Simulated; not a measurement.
# Angle-resolved view of bilayer T-PtS2, part 2 of 3

Aim: the bands that angle-resolved photoemission would see on bilayer T-PtS2, and the vacuum level.

DFT, PBEsol, plane-wave PAW, default files, scalar-relativistic (the session's first sound run).

So far, gap on the k-mesh (eV): step 2 (relaxing the atoms) 0.958.

### Step 3. Layer-resolved bands, DOS and potential (continued)

A(k,E), top over k along the path and E. Zero: valence-band maximum.

Ten even steps from '_' (0.04 eV⁻¹) to '@' (2.62 eV⁻¹), each cell a mean:
```
________________..::------------::....::::::::::--::________
____________________..........______________....____________
________________________..__________________________________
____________________________________________________________
____________________..::::::....________............________
::::::::::......::::::::::::::........::::::::::::::....::::
....::----::::----::--::::::------::::::::------------::....
----::::::--::......__________..::::::::::..______....------
......______......__________________..____________________..
______________....................__________________________
______....::::::::::..........::::--::....__________________
::::::::::--++++++++++======++++++++==::......__......::::::
++==--::--==----::::--==++==----::--==++==::......----====++
::::--====::::....::--::::::--::......--==**++====------::::
..::==**++==------....________..::------==++%%@@%%**++--::..
==++==::..............::--::..........::--==++****++++++++==
++--::........::--++************==----====--::::::------==++
++****++======++++::....__....::==----::::::::::::--==++++++
....::--======--::::............::------------------==--....
::--------====--::..............::--====----------::::----::
++==------====++**++++========++**++++====--::::::::::--==++
--------::::::::--==++******++==--::::::::..________..::----
```
Columns: k along the path (Å⁻¹) from 0 to 2.80; rows upwards: E (eV) from -7.38 to 5.16.

A(k,E), middle over k along the path and E. Zero: valence-band maximum.

Values in eV⁻¹, 12 rows by 16 columns, each cell a mean:
```
0.19 0.15 0.12 0.09 0.14 0.43 0.36 0.42 0.38 0.33 0.45 0.48 0.51 0.36 0.16 0.19
0.04 0.04 0.04 0.04 0.05 0.12 0.35 0.21 0.07 0.06 0.07 0.08 0.09 0.07 0.05 0.04
0.29 0.21 0.18 0.22 0.19 0.46 0.64 0.55 0.34 0.31 0.34 0.41 0.46 0.36 0.30 0.30
0.52 0.71 0.78 0.72 0.84 0.73 0.56 0.65 0.84 0.68 0.61 0.65 0.63 0.70 0.66 0.51
0.37 0.30 0.31 0.38 0.37 0.38 0.27 0.34 0.29 0.33 0.27 0.14 0.10 0.13 0.24 0.38
0.10 0.17 0.28 0.42 0.58 0.51 0.60 0.54 0.56 0.47 0.34 0.16 0.09 0.10 0.11 0.10
0.61 0.48 0.66 1.00 1.12 1.21 1.57 1.36 1.16 1.18 0.85 0.51 0.49 0.57 0.57 0.62
0.70 0.93 0.89 0.56 0.59 0.80 0.60 0.74 0.72 0.52 0.76 1.08 0.91 0.69 0.72 0.70
0.75 0.57 0.39 0.40 0.36 0.52 0.67 0.62 0.43 0.49 0.67 0.96 1.32 1.20 0.85 0.76
0.84 0.84 0.78 0.85 0.94 0.53 0.28 0.38 0.74 0.79 0.67 0.63 0.51 0.69 0.80 0.84
0.48 0.77 0.99 0.91 0.51 0.36 0.32 0.34 0.43 0.72 0.75 0.67 0.75 0.74 0.77 0.49
1.48 1.20 1.05 0.94 0.96 1.03 1.05 1.05 1.00 0.94 1.02 0.72 0.38 0.47 0.88 1.45
```
Columns: k along the path (Å⁻¹) from 0 to 2.80; rows upwards: E (eV) from -7.38 to 5.16.

Peaks of A(k,E) at the labelled points: for each region the eleven nearest the zero at most, each over 6 % of that point's highest, and the highest may be left out; weight and spread sum the levels within three half widths or 0.3 eV, so near peaks share levels. Peaks of the spectral function, the first 40 of 89 rows:

```tsv
point	weight on	E (eV)	A (1/eV)	weight near the peak	rms spread of levels (eV)
K	total	-6.96	4.511	6	0.328
K	total	-6.4	5.193	5	0.275
K	total	-4.6	6.051	5	0.214
K	total	-4.12	3.257	7	0.413
K	total	-3.7	3.966	3	0.197
K	total	-2.78	2.259	1	0
K	total	-2.12	3.96	4	0.234
K	total	-1.66	3.851	4	0.234
K	total	0.76	3.33	2	0
K	total	2	3.307	2	0
K	top	-6.94	1.212	2.028	0.314
K	top	-6.38	2.16	1.787	0.253
K	top	-4.6	2.46	1.976	0.204
K	top	-4.12	1.22	2.848	0.423
K	top	-3.7	1.67	1.208	0.188
K	top	-2.78	0.695	0.265	0
K	top	-2.12	1.599	1.674	0.233
K	top	-1.66	1.636	1.674	0.233
K	top	0.76	1.369	0.827	0
K	top	2	1.125	0.676	0
K	middle	-6.96	2.486	2.379	0.281
K	middle	-6.44	1.231	1.806	0.254
K	middle	-4.56	1.562	1.337	0.223
K	middle	-4.12	0.958	1.781	0.391
K	middle	-3.7	0.957	0.778	0.207
K	middle	-2.78	0.972	0.502	0
K	middle	-2.12	1.105	0.978	0.231
K	middle	-1.68	0.862	0.978	0.231
K	middle	0.76	0.878	0.52	0
K	middle	2	1.298	0.794	0
Γ	total	-5.8	1.943	1	0
Γ	total	-4.08	6.413	4	0.027
Γ	total	-2.5	2.281	1	0
Γ	total	-1.78	6.394	6	0.24
Γ	total	-1.32	4.319	6	0.24
Γ	total	-0.2	1.889	1	0
Γ	total	1.76	3.473	2	0
Γ	total	2.54	3.484	2	0
Γ	total	3.96	1.936	1	0
Γ	total	4.64	2.34	2	0.176
```

The DOS has structure finer than the step of the table below, so its rows give means over 1 eV, whole bins alone (the curve runs from -17.6 to 4.89 eV). Peaks (eV: height): total -13.3: 8.64, -6.7: 7.72, -4.5: 8.40, -3.2: 10.1; S 3p -7.3: 3.71, -1.5: 4.60, 1.3: 3.74, 2.0: 3.99; Pt 5d -7.3: 2.30, -6.4: 4.18, -4.5: 5.00, -3.2: 7.08; S 3s -13.3: 7.25; Pt 6s -14.8: 0.404, -14.5: 0.350, -7.3: 0.419, -3.2: 0.458.

* holds the states left over by the projection beside any projected weight of its own. DOS against E, zero at the valence-band maximum; means over each step; values in states/eV/cell:

```tsv
E (eV)	total	S 3p	Pt 5d	S 3s	Pt 6s	Pt 6p*
-17	0	0	0	0	0	0
-16	0.212	0.00601	0.00157	0.129	0.0746	2.0e-4
-15	1.12	0.0660	0.0240	0.734	0.287	0.00257
-14	2.69	0.124	0.250	2.07	0.232	0.00783
-13	3.93	0.0935	0.443	3.32	0.0466	0.0109
-12	0.0591	0.00115	0.00197	0.0555	1.2e-5	1.7e-4
-11	0	0	0	0	0	0
-10	0	0	0	0	0	0
-9	0	0	0	0	0	0
-8	0.867	0.488	0.240	0.0222	0.108	0.00800
-7	5.50	2.70	2.43	0.108	0.217	0.0520
-6	5.20	2.30	2.45	0.219	0.160	0.0666
-5	5.62	2.21	2.94	0.266	0.129	0.0811
-4	3.69	1.20	2.30	0.0864	0.0455	0.0578
-3	6.11	2.04	3.59	0.188	0.199	0.0918
-2	5.59	3.50	1.84	0.102	0.0377	0.115
-1	3.12	2.32	0.669	0.0381	0.0142	0.0802
0	0.318	0.243	0.0482	0.0149	0.00304	0.00863
1	3.90	2.22	1.29	0.199	0.0167	0.163
2	3.99	2.61	1.10	0.0939	0.0201	0.159
3	0.0967	0.0673	0.0273	3.1e-4	3.1e-6	0.00182
4	0.0887	0.00301	7.1e-4	7.2e-4	0.00167	0.0826
```

Sums over each group's atoms; a table of it gives point samples, which can step over narrow peaks. DOS of the group against E, zero at the valence-band maximum; 7 of 12 lines; values in states/eV:

```tsv
E (eV)	layer 2: Pt 5d	other layers: Pt 5d	layer 1: S 3p	other layers: S 3p	layer 3: S 3p	middle: S 3p	layer 3: S 3s
-17	0	0	0	0	0	0	0
-16	2.4e-4	2.4e-4	7.3e-4	7.3e-4	1.0e-4	1.0e-4	0.0177
-15	0.0115	0.0115	0.0133	0.0133	0.0239	0.0239	0.262
-14	0.111	0.111	0.0202	0.0202	0.0361	0.0361	0.762
-13	0.193	0.193	0.00915	0.00915	0.0218	0.0218	0.520
-12	0	0	0	0	1.3e-6	1.3e-6	4.5e-5
-11	0	0	0	0	0	0	0
-10	0	0	0	0	0	0	0
-9	0	0	0	0	0	0	0
-8	0.0806	0.0806	0.0595	0.0595	0.104	0.104	9.5e-4
-7	0.864	0.864	0.256	0.256	0.749	0.749	0.00888
-6	0.923	0.923	0.504	0.504	0.577	0.577	0.0550
-5	1.23	1.23	0.721	0.721	0.274	0.274	0.0567
-4	0.503	0.503	0.131	0.131	0.152	0.152	0.0103
-3	1.62	1.62	0.709	0.709	0.667	0.667	0.0587
-2	0.920	0.920	1.02	1.02	0.746	0.746	0.0299
-1	0.258	0.258	0.582	0.582	0.391	0.391	0.0141
0	0.0201	0.0201	0.0666	0.0666	0.111	0.111	0.00963
1	0.605	0.605	0.601	0.601	0.371	0.371	0.0633
2	0.761	0.761	0.761	0.761	1.04	1.04	0.0304
3	5.8e-5	5.8e-5	6.6e-5	6.6e-5	7.5e-5	7.5e-5	0
```

This run's widths, added to any smearing of the DOS itself: Gaussian 0.35 eV, Lorentzian 0.1 eV plus 0.08 an eV of depth. The intensity by binding energy, zero at the valence-band maximum; values in % of the maximum within 13 eV:

```tsv
binding energy (eV)	21.2 eV	150 eV	1486.7 eV	5950 eV
-1.0	1.44	1.94	1.37	1.29
-0.5	2.06	3.01	1.89	1.75
0.0	5.60	11.2	4.45	3.74
0.5	11.5	21.5	9.08	7.74
1.0	31.1	58.7	23.7	19.9
1.5	57.8	98.4	46.1	40.1
2.0	61.8	90.2	52.7	47.8
2.5	59.6	74.4	54.0	50.9
3.0	84.5	77.3	82.7	81.4
3.5	83.9	62.0	83.9	83.9
4.0	56.7	47.4	55.9	55.2
4.5	85.6	75.7	84.5	83.2
5.0	71.1	71.6	69.2	67.5
5.5	56.6	63.9	54.5	52.8
6.0	62.0	68.8	59.1	57.1
6.5	74.0	76.9	70.0	67.8
7.0	56.2	64.3	52.3	50.2
7.5	34.0	44.2	31.1	29.7
8.0	15.2	20.7	14.3	13.7
8.5	6.87	9.57	6.90	6.63
9.0	3.95	6.03	4.41	4.25
9.5	2.66	4.78	3.43	3.31
10.0	1.94	4.44	3.07	2.97
10.5	1.50	4.73	3.13	3.03
11.0	1.19	5.75	3.63	3.51
11.5	-	8.09	4.90	4.74
12.0	-	13.6	7.98	7.70
12.5	-	26.2	15.2	14.6
13.0	-	45.9	26.5	25.6
13.5	-	53.0	30.6	29.6
14.0	-	41.0	23.5	23.0
14.5	-	28.8	16.2	16.1
15.0	-	19.7	10.9	11.1
15.5	-	12.8	7.10	7.29
16.0	-	7.94	4.45	4.57
16.5	-	4.96	2.82	2.87
17.0	-	3.37	1.95	1.96
17.5	-	2.47	1.45	1.45
```

Maxima picked by a test of local sharpness, so broad peaks and shoulders can be missing; peaks within 0.45 eV of a curve's cut are left out. Valence peaks, by row:

```tsv
photon energy (eV)	binding energy (eV)	height (% of the maximum within 13 eV)	main shell	its share (%)
21.2	6.481	74.16	Pt 5d	78.88
21.2	4.581	86.73	Pt 5d	83.89
21.2	3.231	100	Pt 5d	87.28
21.2	1.831	63.23	Pt 5d	62.89
150	13.38	53.83	S 3s	90.94
150	6.481	77.03	S 3p	69.94
150	4.681	78.9	S 3p	62.35
150	3.131	79.04	S 3p	59.14
150	1.631	100	S 3p	85.65
1487	13.38	31.05	S 3s	74.76
1487	6.481	70.21	Pt 5d	88.16
1487	4.581	85.54	Pt 5d	89.95
1487	3.281	100	Pt 5d	92.64
1487	1.881	52.94	Pt 5d	80.08
5950	13.38	30.04	S 3s	72.29
5950	6.481	67.95	Pt 5d	93.78
5950	4.581	84.06	Pt 5d	94.24
5950	3.281	100	Pt 5d	95.37
```

From the valence-band maximum. Planar mean, electrostatic potential against z:

z (Å), planar mean, electrostatic potential (eV) and a bar from the least value:
```
        0        5.4 ##############################
        1        5.4 ##############################
        2        5.4 ##############################
        3        5.4 ##############################
        4        5.4 ##############################
        5        5.3 ##############################
        6        5.2 ##############################
        7        0.9 #######################
        8       -7.9 ##########
        9      -15.0 
       10       -7.7 ###########
       11        1.2 ########################
       12       -6.1 #############
       13      -13.2 ###
       14      -10.4 #######
       15       -3.8 #################
       16        4.8 #############################
       17        5.3 ##############################
       18        5.4 ##############################
       19        5.4 ##############################
       20        5.4 ##############################
       21        5.4 ##############################
       22        5.4 ##############################
```

Shapes are the site's partial DOS without matrix elements, which overweights lines from ligand s bands. The intensity by emission energy less the core level's binding energy, zero at the valence-band maximum; read off at these points; values in % of the unpolarised maximum:

```tsv
emission energy less the core level's binding energy (eV)	S K-beta	S K-beta, E along x	S K-beta, E along y	S K-beta, E along z	S L2,3	Pt L-beta5
-17.0	0.953	0.863	0.863	1.14	6.27	8.94
-16.0	1.52	1.29	1.29	1.98	15.7	10.9
-15.0	2.63	2.12	2.12	3.65	39.2	13.4
-14.0	3.67	2.86	2.86	5.27	81.7	16.2
-13.0	3.47	2.71	2.71	4.98	87.3	19.0
-12.0	2.80	2.57	2.57	3.26	27.7	22.2
-11.0	3.23	3.31	3.31	3.06	9.11	26.8
-10.0	4.92	5.27	5.27	4.22	4.59	34.0
-9.0	9.98	11.0	11.0	8.04	3.03	44.9
-8.0	29.7	33.0	33.0	23.1	3.39	59.6
-7.0	63.5	72.5	72.5	45.5	5.84	75.8
-6.4	70.8	81.2	81.2	50.1	7.73	84.5
-6.0	69.3	77.0	77.0	54.0	9.57	89.6
-5.0	66.2	66.9	66.9	64.8	11.6	98.1
-4.0	55.8	58.6	58.6	50.2	6.57	99.6
-3.0	70.3	67.9	67.9	75.0	8.43	93.0
-2.0	97.0	80.3	80.3	130	5.36	79.2
-1.7	99.9	82.8	82.8	134	4.54	74.2
-1.0	72.1	58.5	58.5	99.3	2.47	62.1
0.0	21.3	16.1	16.1	31.5	1.19	46.0
1.0	6.46	5.38	5.38	8.62	0.389	33.5
```

Window up to 4.9 eV. Shell moments, by row:

```tsv
element	shell	occupied states an atom	centre of occupied part (eV)	rms width of occupied part (eV)	centre up to the window's top (eV)	rms width up to the window's top (eV)
S	3s	1.837	-12.37	3.325	-11.8	4.268
S	3p	4.319	-4.171	2.536	-2.871	3.306
Pt	6s	0.7767	-9.154	4.795	-8.001	5.915
Pt	6p*	0.2912	-4.045	2.719	0.135	4.253
Pt	5d	8.609	-4.811	2.498	-4.028	3.135
```

Recipe: projected DOS times atomic cross section and asymmetry factor (linear light, 54.7° from the polarisation), occupied states only, Fermi edge at 20 K, a Lorentzian width of 0.1 eV growing by 0.08 eV per eV of binding energy, and a resolution of 0.35 eV. Each atom is damped by exp[−depth/(λ cos θ)], θ = 0° from the normal, λ from the universal curve. Curves are cut 10 eV under the photon energy, above any shell that the free atom's threshold puts out of reach, or at the lower edge of the window: 11.2 eV at 21.2 eV, 17.6 eV at 150 eV, 17.6 eV at 1486.7 eV and 17.6 eV at 5950 eV. A star in tables and legends marks shells that hold the states left over by the projection (1.1 % of the filled ones), a stand-in for orbitals that the files don't project on. Matrix elements of the solid and inelastic losses aren't modelled, nor non-dipole terms, which matter above 3 keV.

How the area divides among the shells (%):

```tsv
shell	21.2 eV	150 eV	1486.7 eV	5950 eV
S 3s	0.0	23.0	14.3	13.9
S 3p	23.6	58.0	8.8	2.5
Pt 6s	0.1	0.4	0.8	2.1
Pt 5d	76.2	18.5	76.0	81.3
```

Regions along c: top from 12.7 to 18.6 Å, middle from 9.2 to 12.7 Å.

States with weight above 0.08 nearest the zero at K of the zone, within the window kept, -7.7 to 5.2 eV (levels that the program groups as degenerate share a row):

```tsv
E (eV)	weight, total	weight, top	weight, middle
-4.68	2.00	0.86	0.41
-4.53	2.00	0.78	0.59
-4.10	1.00	0.34	0.33
-3.70	1.00	0.43	0.23
-3.67	1.00	0.44	0.22
-2.79	1.00	0.27	0.50
-2.12	2.00	0.81	0.56
-1.66	2.00	0.86	0.42
0.77	2.00	0.83	0.52
2.00	2.00	0.68	0.79
```

States with weight above 0.08 nearest the zero at Γ of the zone, within the window kept, -7.7 to 5.2 eV (levels that the program groups as degenerate share a row):

```tsv
E (eV)	weight, total	weight, top	weight, middle
-4.06	2.00	0.89	0.47
-2.52	1.00	0.31	0.45
-1.86	1.00	0.42	0.20
-1.85	1.00	0.41	0.22
-1.72	2.00	0.52	1.02
-1.29	2.00	0.62	0.82
-0.19	1.00	0.23	0.59
1.76	2.00	0.71	0.65
2.55	2.00	0.68	0.72
3.96	1.00	0.30	0.46
```

States with weight above 0.08 nearest the zero at M of the zone, within the window kept, -7.7 to 5.2 eV (levels that the program groups as degenerate share a row):

```tsv
E (eV)	weight, total	weight, top	weight, middle
-3.28	1.00	0.45	0.19
-3.18	1.00	0.44	0.21
-2.99	1.00	0.34	0.39
-2.84	1.00	0.44	0.21
-2.69	1.00	0.46	0.14
-1.66	1.00	0.25	0.56
1.44	1.00	0.35	0.36
1.48	1.00	0.39	0.29
2.10	1.00	0.41	0.26
2.48	1.00	0.34	0.38
```

The largest force component on a free atom is 0.138 eV/Å. The relaxation held a dispersion term that this run leaves out, so the two needn't agree; the term doesn't enter the levels.

Run time: 7.8 s on 4 threads of Intel Xeon 6975P-C (Granite Rapids), shared host (SCF, states at listed k-points, fields at the nuclei and DOS, PBEsol, PtS2, 6 atoms, k-mesh 12×12×1, cutoff 420 eV).

[end of part 2 of 3]

[Logs are printed without paths, hosts, clocks, repeated set-up lines and the standing remarks that a program may print on its own settings, such as how far it seeks lower states.]

[Hosts, paths, dates, database ids (printed as entryN), source tags and the programs' standing remarks are cut or masked in the printed files.]

[Maps of the electrostatic potential energy from the program leave out the sawtooth potential of an applied field or a dipole correction, so their vacuum need not be flat; work functions include it.]
